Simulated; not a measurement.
# Second-order optical response of Ga2SeS (model structure)

How strongly does Ga2SeS (model structure) double the frequency of light? The structure is a model built here, which may or may not match a known phase.

Method: DFT, PBE, plane-wave PAW, default files, scalar-relativistic, independent-particle optical response without local fields.

Most raw output is cut from this account.

### 1. Set-up

The cell holds 4 atoms: 1 Se, 2 Ga and 1 S. Cell: a = 3.669 Å, b = 3.669 Å, c = 33.025 Å, α = 90.0°, β = 90.0°, γ = 60.0°. The Se of the upper face replaced by S in a single layer of GaSe. Vacuum lies along c. The height across the vacuum is the one that the program set for its solve, not the one typed.

### 2. Relaxation

The structure was built or cut out here, so it is relaxed before any spectrum is computed.

This step: DFT, PBE, plane-wave PAW, default files, scalar-relativistic, relaxation.

File input.yaml:

```yaml
crystal:
  lattice:
    - [3.66890897, 0.0, 0.0]
    - [1.83445449, 3.17736837, 0.0]
    - [0.0, 0.0, 20.74487116]
  atoms:
    - { symbol: Se, position: [0.66666667, 0.66666667, 0.38882735] }
    - { symbol: Ga, position: [0.0, 0.0, 0.44290587] }
    - { symbol: Ga, position: [0.0, 0.0, 0.5570461] }
    - { symbol: S, position: [0.66666667, 0.66666667, 0.61117265] }
  periodic: [true, true, false]
kpoints:
  mp_grid: { grid: [8, 8, 1] }
scf:
  occupations: { method: fermi_dirac, width: 0.05 }
hamiltonian:
  xc: pbe
  pseudopotentials: { kind: paw }
output:
  forces: true
  stress: true
relax:
  f_tol: 0.02
  max_steps: 50
  cell: {}
```

The run is started by

```sh
$ dft run input.yaml --threads 4 --pin off --max-ram 8192MiB --backend cpu --events-out ev --progress --plain --runs-dir out
```

The job ended after 4.6 s (4 threads of AMD EPYC 9R45, shared host; peak memory 0.75 GiB).

With the open boundary the program solves in a cell lengthened to 33.0 Å along the normal; volumes below are of that cell.

Relaxation path:

| step | energy less that of the first step (eV) | largest force component (eV/Å) | volume (Å³) |
| --- | --- | --- | --- |
| 1 | 0.0000 | 1.2127 | 384.99 |
| 2 | -0.1186 | 0.2143 | 391.78 |
| 3 | -0.1229 | 0.0490 | 395.07 |
| 4 | -0.1233 | 0.0051 | 396.13 |
| 5* | -0.1238 | 0.0050 | 396.13 |

Relaxation steps marked * repeat the geometry before them on a plane-wave basis chosen anew for their cell, so energy and pressure can jump there.

The run keeps the 6 symmetry operations that it works with, so distortions that break them were not tested.

| cell as run | before | after | change |
| --- | --- | --- | --- |
| a (Å) | 3.669 | 3.722 | +1.4 % |
| b (Å) | 3.669 | 3.722 | +1.4 % |

The atoms that moved most (Å, along periodic axes as changes of fractional coordinates times the final cell, across vacuum about the mean position):

| atom | dx | dy | dz | length |
| --- | --- | --- | --- | --- |
| Se1 | 0.000 | 0.000 | -0.099 | 0.099 |
| Ga3 | 0.000 | 0.000 | 0.095 | 0.095 |
| S4 | 0.000 | 0.000 | 0.013 | 0.013 |
| Ga2 | 0.000 | 0.000 | -0.008 | 0.008 |

The relaxed structure:

```cif
data_structure
_symmetry_space_group_name_H-M 'P 1'
_symmetry_Int_Tables_number 1
_cell_length_a 3.7216
_cell_length_b 3.7216
_cell_length_c 33.0250
_cell_angle_alpha 90.000
_cell_angle_beta 90.000
_cell_angle_gamma 60.000
_cell_volume 396.13
loop_
_atom_site_label
_atom_site_type_symbol
_atom_site_fract_x
_atom_site_fract_y
_atom_site_fract_z
_atom_site_occupancy
Se1 Se 0.66667 0.66667 0.24124 1
Ga2 Ga 0.00000 0.00000 0.27797 1
Ga3 Ga 0.00000 0.00000 0.35277 1
S4 S 0.66667 0.66667 0.38430 1
```

The relaxation ends with a largest force component of 0.0050 eV/Å.

### 3. Ground state and bands

First the ground state: is it a metal or has it a gap?

This step: DFT, PBE, plane-wave PAW, default files, scalar-relativistic, ground state.

File input.yaml:

```yaml
crystal:
  lattice:
    - [3.7216038207, -2.9e-09, 0.0]
    - [1.8608019129, 3.2230034501, 0.0]
    - [0.0, 0.0, 33.0250492031]
  atoms:
    - { symbol: Se, position: [0.6666666667, 0.6666666667, 0.2412400878] }
    - { symbol: Ga, position: [0.0, 0.0, 0.2779666081] }
    - { symbol: Ga, position: [0.0, 0.0, 0.3527744631] }
    - { symbol: S, position: [0.6666666667, 0.6666666667, 0.3842999654] }
  periodic: [true, true, false]
kpoints:
  mp_grid: { grid: [8, 8, 1] }
  band_path:
    path:
      - [0.0, 0.0, 0.0]
      - [0.0, -0.5, 0.0]
      - [0.33333333, -0.33333333, 0.0]
      - [0.0, 0.0, 0.0]
    npoints: 20
scf:
  occupations: { method: fermi_dirac, width: 0.05 }
  n_extra_bands: 8
hamiltonian:
  xc: pbe
  pseudopotentials: { kind: paw }
output:
  forces: true
  stress: true
  populations: true
  write_bands: true
```

The job ended after 3.5 s (4 threads; peak memory 0.98 GiB; 13 s of CPU time).

Read-outs, printed or worked out from the files:

- free energy: -13939.6379 eV
- Fermi energy: -4.949 eV
- gap by band count: 2.028 eV
- electrons: 48
- symmetry operations: 6
- gap on the k-mesh: 2.028 eV
- gap on the path: 2.020 eV
- least direct gap on the path: 2.133 eV

There is a gap, 2.02 eV on the path. The cell is left with forces up to 0.01 eV/Å after its relaxation.

### 4. Spectrum

With the density converged, the vertical transitions are summed over the zone.

This step: DFT, PBE, plane-wave PAW, default files, scalar-relativistic, independent-particle optical response without local fields.

input.yaml, the sections that differ from step 3:

```yaml
kpoints:
  mp_grid: { grid: [8, 8, 1] }
scf:
  occupations: { method: fixed }
output:
  optics:
    e_range: [0, 15]
    de: 0.05
    sigma: 0.1
    nscf_kmesh: { grid: [15, 15, 1] }
    bands: { spectra_wanted_up_to: 15 }
# crystal, hamiltonian: as in step 3
```

Wall time 28 s (4 threads); peak memory 1.5 GiB.

Read-outs, printed or worked out from the files:

* static polarisability along x: 4.503 Å
* onset (0.5 % absorbance, or the direct gap if higher): 2.244 eV
* strongest absorbance peak: 4.158 eV
* peak absorbance: 27.73 %
* least direct gap on the mesh: 2.133 eV
* bands summed: 91
* spectra valid up to: 21.68 eV
* program's estimate of the k-sum error in Im epsilon: 0.04 %
* electrons in the f-sum: 18.74

The absorbance of the free sheet, E ∥ x or y has structure finer than the step of the table below, so its rows give means over 0.5 eV, whole bins alone (the curve runs from 0 to 15 eV). Peaks (eV: height): 4.15: 27.7, 4.65: 27.4, 6.40: 20.1.

The absorbance of the free sheet, E ∥ x or y by photon energy; means over each step:

| photon energy (eV) | absorbance of the free sheet, E ∥ x or y (%) |
| --- | --- |
| 1.5 | 0 |
| 2.0 | 0.0632 |
| 2.5 | 0.960 |
| 3.0 | 2.77 |
| 3.5 | 7.46 |
| 4.0 | 18.5 |
| 4.5 | 23.3 |
| 5.0 | 23.7 |
| 5.5 | 17.9 |
| 6.0 | 15.7 |
| 6.5 | 18.1 |
| 7.0 | 17.0 |
| 7.5 | 13.8 |
| 8.0 | 10.3 |
| 8.5 | 8.91 |
| 9.0 | 7.56 |
| 9.5 | 6.93 |
| 10.0 | 7.54 |
| 10.5 | 6.31 |
| 11.0 | 4.76 |
| 11.5 | 4.31 |
| 12.0 | 4.47 |
| 12.5 | 3.32 |
| 13.0 | 2.90 |
| 13.5 | 2.44 |
| 14.0 | 2.42 |
| 14.5 | 2.77 |

### 5. Second-order susceptibility

Perturbation theory gives the static χ(2) as a third derivative of the energy, with local fields and without empty bands; it vanishes with a centre of inversion.

This step: DFT, PBE, plane-wave PAW, default files, scalar-relativistic, static second-order response by perturbation theory.

input.yaml, as its differences from that of step 4:

```diff
@@ -18,8 +18,3 @@
   pseudopotentials: { kind: paw }
-output:
-  optics:
-    e_range: [0, 15]
-    de: 0.05
-    sigma: 0.1
-    nscf_kmesh: { grid: [15, 15, 1] }
-    bands: { spectra_wanted_up_to: 15 }
+dielectric:
+  raman: true
```

The job ended after 7.3 min (4 threads; peak memory 3.8 GiB).

Read-outs, printed or worked out from the files:

* largest chi(2) component at low energy: 54.98 nm pm/V

Static second-order susceptibility; symmetry ties some of these components together, cell value times cell height. Chi2, by row:

| component | χ(2) (nm·pm/V) |
| --- | --- |
| xxy | -54.98 |
| yyy | 54.98 |

### 6. What came out

- gap on the path: 2.02 eV
- least direct gap on the path: 2.13 eV
- static polarisability along x: 4.50 Å
- onset (0.5 % absorbance, or the direct gap if higher): 2.24 eV
- strongest absorbance peak: 4.16 eV
- peak absorbance: 27.7 %
- largest chi(2) component at low energy (second-order susceptibility): 55.0 nm pm/V

What this shows: The largest component at low energy is 55.0 nm pm/V. In the base spectrum excitons and phonon-assisted transitions are missing, and so are local fields; PBE gaps are as a rule too small, which pulls the onset down and the polarisability up. In the base run ε includes the program's bounded estimate of what the bands above those summed add. In the base run the cell is 33.0 Å high, and the in-plane polarisability is (ε − 1) times that height over 4π; a run in another cell uses its own height.

[Logs are printed without paths, hosts, clocks, repeated set-up lines and the standing remarks that a program may print on its own settings, such as how far it seeks lower states.]

[Hosts, paths, dates, database ids (printed as entryN), source tags and the programs' standing remarks are cut or masked in the printed files.]
